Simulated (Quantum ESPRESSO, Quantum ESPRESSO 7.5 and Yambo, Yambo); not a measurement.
**Quasiparticle gap of MoSeS (2H monolayer (Janus)) in Yambo**

Wanted: ground state, empty states, screening and self-energy for MoSeS (2H monolayer (Janus)).

Calculated with Quantum ESPRESSO 7.5 and Yambo 5.3.0; PBE and many-body steps on it, plane waves.

**Experimental background.**

- Gap 1.755 eV: optical gap, A-exciton transition energy from PL; photoluminescence; 77 K; monolayer (exfoliated MoSe2 monolayer thermally sulfurized at 800 C) on SiO2/Si (“Lifetime of Excitons in Janus Monolayer MoSSe Prepared from Exfoliated MoSe2”, 2021, arxiv:2112.11211).

## (1) The structure

The cell holds 3 atoms: 1 Mo, 1 S and 1 Se. Its edges and angles: a = 3.252 Å, b = 3.252 Å, c = 16.000 Å, α = 90.0°, β = 90.0°, γ = 120.0°. Vacuum lies along c.

The structure was relaxed with PBE. The runs that relaxed it are not among those shown.

## (2) Ground state

This step: Quantum ESPRESSO 7.5; DFT, PBE, plane waves, norm-conserving pseudopotentials.

The ground-state density comes first.

The input, pw.in:

```
&control
  calculation = 'scf'
  prefix = 'x'
  outdir = 'o'
  pseudo_dir = 'pseudo'
/
&system
  ibrav = 0
  nat = 3
  ntyp = 3
  ecutwfc = 104.0
  nbnd = 27
  force_symmorphic = .true.
/
&electrons
  conv_thr = 1e-10
  electron_maxstep = 80
  mixing_beta = 0.5
/
ATOMIC_SPECIES
  Mo 95.95 Mo.upf
  S 32.06 S.upf
  Se 78.971 Se.upf
CELL_PARAMETERS angstrom
  3.2520935078 0.0000000001 0.0000000000
  -1.6260467539 2.8163955932 0.0000000000
  0.0000000000 0.0000000000 16.0000000000
ATOMIC_POSITIONS crystal
  Mo 0.3333333333 0.6666666667 0.5036921170
  S 0.6666666667 0.3333333333 0.5991880264
  Se 0.6666666667 0.3333333333 0.3971198566
K_POINTS automatic
  12 12 1 0 0 0
```

Command:

```sh
$ OMP_NUM_THREADS=1 mpirun -n 8 pw.x -nk 8 -in pw.in > pw.out
```

Output:

```text
Program PWSCF v.7.5 starts

     This program is part of the open-source Quantum ESPRESSO suite
     for quantum simulation of materials; please cite
         "P. Giannozzi et al., J. Phys.:Condens. Matter 21 395502 (2009);
         "P. Giannozzi et al., J. Phys.:Condens. Matter 29 465901 (2017);
         "P. Giannozzi et al., J. Chem. Phys. 152 154105 (2020);
     in publications or presentations arising from this work. More details at
     Message from routine setup:
     using ibrav=0 with symmetry is DISCOURAGED, use correct ibrav instead

     G-vector sticks info

     bravais-lattice index     =            0
     lattice parameter (alat)  =       6.1456  a.u.
     unit-cell volume          =     988.9476 (a.u.)^3
     number of atoms/cell      =            3
     number of atomic types    =            3
     number of electrons       =        44.00
     number of Kohn-Sham states=           27
     kinetic-energy cutoff     =     104.0000  Ry
     charge density cutoff     =     416.0000  Ry
     scf convergence threshold =      1.0E-10
     mixing beta               =       0.5000
     number of iterations used =            8  plain     mixing
     Exchange-correlation= PBE
                           (   1   4   3   4   0   0   0)

     celldm(1)=   6.145566  celldm(2)=   0.000000  celldm(3)=   0.000000
     celldm(4)=   0.000000  celldm(5)=   0.000000  celldm(6)=   0.000000

     crystal axes: (cart. coord. in units of alat)
               a(1) = (   1.000000   0.000000   0.000000 )
               a(2) = (  -0.500000   0.866025   0.000000 )
               a(3) = (   0.000000   0.000000   4.919908 )

     reciprocal axes: (cart. coord. in units 2 pi/alat)
               b(1) = (  1.000000  0.577350 -0.000000 )
               b(2) = ( -0.000000  1.154701  0.000000 )
               b(3) = (  0.000000 -0.000000  0.203256 )
     Pseudo is Norm-conserving + core correction, Zval = 14.0
     Generated using ONCVPSP code by D. R. Hamann
     Using radial grid of 1640 points,  6 beta functions with:
     Pseudo is Norm-conserving + core correction, Zval =  6.0
     Generated using ONCVPSP code by D. R. Hamann
     Using radial grid of 1146 points,  6 beta functions with:
     Pseudo is Norm-conserving + core correction, Zval = 24.0
     Generated using ONCVPSP code by D. R. Hamann
     Using radial grid of 1214 points,  6 beta functions with:
     Mo               14.00    95.95000     Mo( 1.00)
     S                 6.00    32.06000     S ( 1.00)
     Se               24.00    78.97100     Se( 1.00)

      6 Sym. Ops. (no inversion) found

   Cartesian axes

     site n.     atom                  positions (alat units)
         1        Mo     tau(   1) = (  -0.0000000   0.5773503   2.4781187  )
         2        S      tau(   2) = (   0.5000000   0.2886751   2.9479498  )
         3        Se     tau(   3) = (   0.5000000   0.2886751   1.9537931  )

     number of k points=    19
                       cart. coord. in units 2pi/alat
        k(    1) = (   0.0000000   0.0000000   0.0000000), wk =   0.0138889
        k(    2) = (  -0.0000000   0.0962250   0.0000000), wk =   0.0833333
        k(    3) = (  -0.0000000   0.1924501   0.0000000), wk =   0.0833333
        k(    4) = (  -0.0000000   0.2886751   0.0000000), wk =   0.0833333
        k(    5) = (  -0.0000000   0.3849002   0.0000000), wk =   0.0833333
        k(    6) = (  -0.0000000   0.4811252   0.0000000), wk =   0.0833333
        k(    7) = (   0.0000000  -0.5773503   0.0000000), wk =   0.0416667
        k(    8) = (   0.0833333   0.1443376   0.0000000), wk =   0.0833333
        k(    9) = (   0.0833333   0.2405626   0.0000000), wk =   0.1666667
        k(   10) = (   0.0833333   0.3367877   0.0000000), wk =   0.1666667
     [... 7 further rows ...]
        k(   18) = (   0.2500000   0.5292377   0.0000000), wk =   0.1666667
        k(   19) = (   0.3333333   0.5773503   0.0000000), wk =   0.0277778

     Dense  grid:   141473 G-vectors     FFT dimensions: (  40,  40, 200)

     Initial potential from superposition of free atoms

     starting charge      43.9985, renormalised to      44.0000
     Starting wfcs are   27 randomized atomic wfcs

     per-process dynamical memory:   106.7 Mb

     Self-consistent Calculation

     iteration #  1     ecut=   104.00 Ry     beta= 0.50

     Threshold (ethr) on eigenvalues was too large:
     Diagonalizing with lowered threshold

     total energy              =    -839.16310609 Ry
     estimated scf accuracy    <       0.39899289 Ry

     iteration #  2     ecut=   104.00 Ry     beta= 0.50

     total energy              =    -839.07982087 Ry
     estimated scf accuracy    <       1.64911114 Ry

     iteration #  3     ecut=   104.00 Ry     beta= 0.50

     total energy              =    -839.32309508 Ry
     estimated scf accuracy    <       0.04635571 Ry

     iteration #  4     ecut=   104.00 Ry     beta= 0.50

     total energy              =    -839.32623986 Ry
     estimated scf accuracy    <       0.00281592 Ry

     iteration #  5     ecut=   104.00 Ry     beta= 0.50

     total energy              =    -839.32665899 Ry
     estimated scf accuracy    <       0.00276105 Ry

     iteration #  6     ecut=   104.00 Ry     beta= 0.50

     total energy              =    -839.32676777 Ry
     estimated scf accuracy    <       0.00053852 Ry

     iteration #  7     ecut=   104.00 Ry     beta= 0.50

     total energy              =    -839.32684094 Ry
     estimated scf accuracy    <       0.00000551 Ry

     iteration #  8     ecut=   104.00 Ry     beta= 0.50

     total energy              =    -839.32684257 Ry
     estimated scf accuracy    <       0.00000045 Ry

     iteration #  9     ecut=   104.00 Ry     beta= 0.50

     total energy              =    -839.32684267 Ry
     estimated scf accuracy    <       0.00000014 Ry

     iteration # 10     ecut=   104.00 Ry     beta= 0.50

     total energy              =    -839.32684270 Ry
     estimated scf accuracy    <       0.00000001 Ry

     iteration # 11     ecut=   104.00 Ry     beta= 0.50

     total energy              =    -839.32684270 Ry
     estimated scf accuracy    <          9.2E-10 Ry

     iteration # 12     ecut=   104.00 Ry     beta= 0.50

     End of self-consistent calculation

          k = 0.0000 0.0000 0.0000 ( 17583 PWs)   bands (ev):

  -206.5833-146.0844-146.0844-146.0279 -59.6954 -46.2792 -46.2792 -46.2296
   -46.2296 -46.2123 -33.8360 -33.6495 -33.6495 -13.0256 -11.7428  -4.2915
    -1.3015  -1.3015  -0.7310  -0.0412  -0.0412   1.1497   3.9510   3.9510
     4.2748   4.2748   5.7383

          k =-0.0000 0.0962 0.0000 ( 17629 PWs)   bands (ev):

  -206.5833-146.0844-146.0844-146.0279 -59.6935 -46.2792 -46.2789 -46.2298
   -46.2297 -46.2121 -33.8319 -33.6698 -33.6541 -12.9289 -11.6953  -4.1768
    -1.5634  -1.2257  -0.9553  -0.1733   0.0547   1.1126   3.7703   3.8995
     4.0382   4.2134   5.9125

          k =-0.0000 0.1925 0.0000 ( 17639 PWs)   bands (ev):

  -206.5833-146.0844-146.0844-146.0279 -59.6884 -46.2792 -46.2780 -46.2300
   -46.2298 -46.2116 -33.8206 -33.7250 -33.6668 -12.6526 -11.5604  -3.8782
    -2.1144  -1.4880  -1.0917  -0.3985   0.0265   0.9085   3.2739   3.7060
     3.7940   4.5061   6.3188

          k =-0.0000 0.2887 0.0000 ( 17659 PWs)   bands (ev):

     [... further k-points ...]

     highest occupied, lowest unoccupied level (ev):     1.1497    2.7094

!    total energy              =    -839.32684270 Ry
     estimated scf accuracy    <          2.8E-11 Ry

     The total energy is the sum of the following terms:
     one-electron contribution =   -2617.50510269 Ry
     hartree contribution      =    1277.50999038 Ry
     xc contribution           =     -84.68181246 Ry
     ewald contribution        =     585.35008207 Ry

     convergence has been achieved in  12 iterations

     XML data file, charge density, pseudopotentials, collected wavefunctions

=------------------------------------------------------------------------------=
   JOB DONE.
=------------------------------------------------------------------------------=
```

Elapsed: 31 s, on 8 MPI ranks of Arm Neoverse V2, shared host; peak memory 1.4 GiB.

This step gave:

* total energy: -11419.6235 eV
* gap: 1.560 eV
* k of the valence top: 0, 0, 0
* k of the conduction bottom: 0.3333, 0.3333, 0
* least direct gap: 1.566 eV

The gap is indirect, with the least direct gap 0.006 eV higher.

## (3) Bands along the symmetry lines

The cheap functional maps the bands first; the places of the edges decide which points the dearer methods must see.

The input, pw.in:

```
&control
  calculation = 'bands'
  prefix = 'x'
  outdir = 'o'
  pseudo_dir = 'pseudo'
/
&system
  ibrav = 0
  nat = 3
  ntyp = 3
  ecutwfc = 104.0
  nbnd = 28
  force_symmorphic = .true.
/
&electrons
  conv_thr = 1e-9
  electron_maxstep = 80
  diago_full_acc = .true.
  diago_thr_init = 5e-6
/
ATOMIC_SPECIES
  Mo 95.95 Mo.upf
  S 32.06 S.upf
  Se 78.971 Se.upf
CELL_PARAMETERS angstrom
  3.2520935078 0.0000000001 0.0000000000
  -1.6260467539 2.8163955932 0.0000000000
  0.0000000000 0.0000000000 16.0000000000
ATOMIC_POSITIONS crystal
  Mo 0.3333333333 0.6666666667 0.5036921170
  S 0.6666666667 0.3333333333 0.5991880264
  Se 0.6666666667 0.3333333333 0.3971198566
K_POINTS crystal
  25
  0.00000000 0.00000000 0.00000000 1
  0.06250000 0.00000000 0.00000000 1
  0.12500000 0.00000000 0.00000000 1
  0.18750000 0.00000000 0.00000000 1
  0.25000000 0.00000000 0.00000000 1
  0.31250000 0.00000000 0.00000000 1
  0.37500000 0.00000000 0.00000000 1
  0.43750000 0.00000000 0.00000000 1
  0.50000000 0.00000000 0.00000000 1
  0.47916667 0.04166667 0.00000000 1
  0.45833333 0.08333333 0.00000000 1
  0.43750000 0.12500000 0.00000000 1
  0.41666666 0.16666666 0.00000000 1
  0.39583333 0.20833333 0.00000000 1
  0.37500000 0.25000000 0.00000000 1
  0.35416666 0.29166666 0.00000000 1
  0.33333333 0.33333333 0.00000000 1
  0.29166666 0.29166666 0.00000000 1
  0.25000000 0.25000000 0.00000000 1
  0.20833333 0.20833333 0.00000000 1
  0.16666666 0.16666666 0.00000000 1
  0.12500000 0.12500000 0.00000000 1
  0.08333333 0.08333333 0.00000000 1
  0.04166667 0.04166667 0.00000000 1
  0.00000000 0.00000000 0.00000000 1
```

Output:

```text
[banner, memory and clock lines left out]
Program PWSCF v.7.5 starts

     Atomic positions and unit cell read from directory:
     o/x.save/

     Message from routine setup:
     using ibrav=0 with symmetry is DISCOURAGED, use correct ibrav instead

     G-vector sticks info

     bravais-lattice index     =            0
     lattice parameter (alat)  =       6.1456  a.u.
     unit-cell volume          =     988.9476 (a.u.)^3
     number of atoms/cell      =            3
     number of atomic types    =            3
     number of electrons       =        44.00
     number of Kohn-Sham states=           28
     kinetic-energy cutoff     =     104.0000  Ry
     charge density cutoff     =     416.0000  Ry
     Exchange-correlation= PBE
                           (   1   4   3   4   0   0   0)

     celldm(1)=   6.145566  celldm(2)=   0.000000  celldm(3)=   0.000000
     celldm(4)=   0.000000  celldm(5)=   0.000000  celldm(6)=   0.000000

     crystal axes: (cart. coord. in units of alat)
               a(1) = (   1.000000   0.000000   0.000000 )
               a(2) = (  -0.500000   0.866025   0.000000 )
               a(3) = (   0.000000   0.000000   4.919908 )

     reciprocal axes: (cart. coord. in units 2 pi/alat)
               b(1) = (  1.000000  0.577350 -0.000000 )
               b(2) = ( -0.000000  1.154701  0.000000 )
               b(3) = (  0.000000 -0.000000  0.203256 )
     Pseudo is Norm-conserving + core correction, Zval = 14.0
     Generated using ONCVPSP code by D. R. Hamann
     Using radial grid of 1640 points,  6 beta functions with:
     Pseudo is Norm-conserving + core correction, Zval =  6.0
     Generated using ONCVPSP code by D. R. Hamann
     Using radial grid of 1146 points,  6 beta functions with:
     Pseudo is Norm-conserving + core correction, Zval = 24.0
     Generated using ONCVPSP code by D. R. Hamann
     Using radial grid of 1214 points,  6 beta functions with:
     Mo               14.00    95.95000     Mo( 1.00)
     S                 6.00    32.06000     S ( 1.00)
     Se               24.00    78.97100     Se( 1.00)

      6 Sym. Ops. (no inversion) found

   Cartesian axes

     site n.     atom                  positions (alat units)
         1        Mo     tau(   1) = (  -0.0000000   0.5773503   2.4781187  )
         2        S      tau(   2) = (   0.5000000   0.2886751   2.9479498  )
         3        Se     tau(   3) = (   0.5000000   0.2886751   1.9537931  )

     number of k points=    25
                       cart. coord. in units 2pi/alat
        k(    1) = (   0.0000000   0.0000000   0.0000000), wk =   0.0800000
        k(    2) = (   0.0625000   0.0360844   0.0000000), wk =   0.0800000
        k(    3) = (   0.1250000   0.0721688   0.0000000), wk =   0.0800000
[...]
[... 13 further rows ...]
        k(   24) = (   0.0416667   0.0721688   0.0000000), wk =   0.0800000
        k(   25) = (   0.0000000   0.0000000   0.0000000), wk =   0.0800000

     Dense  grid:   141473 G-vectors     FFT dimensions: (  40,  40, 200)

     The potential is recalculated from file :
     o/x.save/charge-density

     Starting wfcs are   27 randomized atomic wfcs +    1 random wfcs

     Band Structure Calculation

     End of band structure calculation

          k = 0.0000 0.0000 0.0000 ( 17583 PWs)   bands (ev):

  -206.5832-146.0844-146.0844-146.0278 -59.6953 -46.2792 -46.2792 -46.2296
   -46.2296 -46.2122 -33.8360 -33.6494 -33.6494 -13.0256 -11.7428  -4.2915
    -1.3014  -1.3014  -0.7309  -0.0411  -0.0411   1.1497   3.9510   3.9510
     4.2748   4.2748   5.7383   6.5017

          k = 0.0625 0.0361 0.0000 ( 17625 PWs)   bands (ev):

  -206.5832-146.0844-146.0844-146.0278 -59.6942 -46.2792 -46.2790 -46.2297
   -46.2296 -46.2121 -33.8336 -33.6610 -33.6520 -12.9709 -11.7159  -4.2262
[...]
4.0360   4.2221   5.8426   6.5786

          k = 0.1250 0.0722 0.0000 ( 17645 PWs)   bands (ev):

  -206.5832-146.0844-146.0844-146.0278 -59.6912 -46.2792 -46.2785 -46.2298
[...]
3.9512   4.3246   6.0905   6.8010

[...]
k = 0.0417 0.0722 0.0000 ( 17632 PWs)   bands (ev):

  -206.5832-146.0844-146.0844-146.0278 -59.6939 -46.2792 -46.2789 -46.2297
[...]
4.0450   4.2109   5.8736   6.6038

          k = 0.0000 0.0000 0.0000 ( 17583 PWs)   bands (ev):

  -206.5832-146.0844-146.0844-146.0278 -59.6953 -46.2792 -46.2792 -46.2296
   -46.2296 -46.2122 -33.8360 -33.6494 -33.6494 -13.0256 -11.7428  -4.2915
    -1.3014  -1.3014  -0.7309  -0.0411  -0.0411   1.1497   3.9510   3.9510
     4.2748   4.2748   5.7383   6.5017

     XML data file, pseudopotentials, collected wavefunctions
```

It took 10 s on 8 MPI ranks; peak memory 1.1 GiB.

Numbers from this step:

```yaml
gap: 1.560 eV
k_of_the_valence_top: 0, 0, 0
k_of_the_conduction_bottom: 0.3333, 0.3333, 0
least_direct_gap: 1.566 eV
```

The gap is 1.560 eV, as in the run before at this level.

Electronic bands along the path, in eV, zero at the top of the highest filled band:

| point | band 19 | band 20 | band 21 | band 22 | band 23 | band 24 | band 25 | band 26 |
| --- | --- | --- | --- | --- | --- | --- | --- | --- |
| Γ | -1.88 | -1.19 | -1.19 | 0.00 | 2.80 | 2.80 | 3.13 | 3.13 |
| halfway | -2.38 | -1.44 | -1.40 | -0.64 | 1.93 | 2.33 | 2.81 | 3.72 |
| M | -2.95 | -1.86 | -0.76 | -0.61 | 2.07 | 2.49 | 3.68 | 4.16 |
| halfway | -3.03 | -2.28 | -1.86 | -0.24 | 1.96 | 2.78 | 3.32 | 4.14 |
| K | -3.45 | -2.87 | -2.09 | -0.01 | 1.56 | 2.84 | 3.30 | 4.59 |
| halfway | -3.01 | -1.78 | -1.15 | -0.59 | 1.73 | 2.30 | 2.61 | 4.00 |
| Γ | -1.88 | -1.19 | -1.19 | 0.00 | 2.80 | 2.80 | 3.13 | 3.13 |

(Part 1 of 3 ends here.)

[Paths, hosts, dates, memory and timing lines, banners, echoed tables and standing remarks are left out of the program output.]

[Logs are printed without paths, hosts, clocks, repeated set-up lines and the standing remarks that a program may print on its own settings, such as how far it seeks lower states.]

[Runs of the session that timed out or met a known fault of the program may be left out.]

[Hosts, paths, dates, database ids (printed as entryN), source tags and the programs' standing remarks are cut or masked in the printed files.]
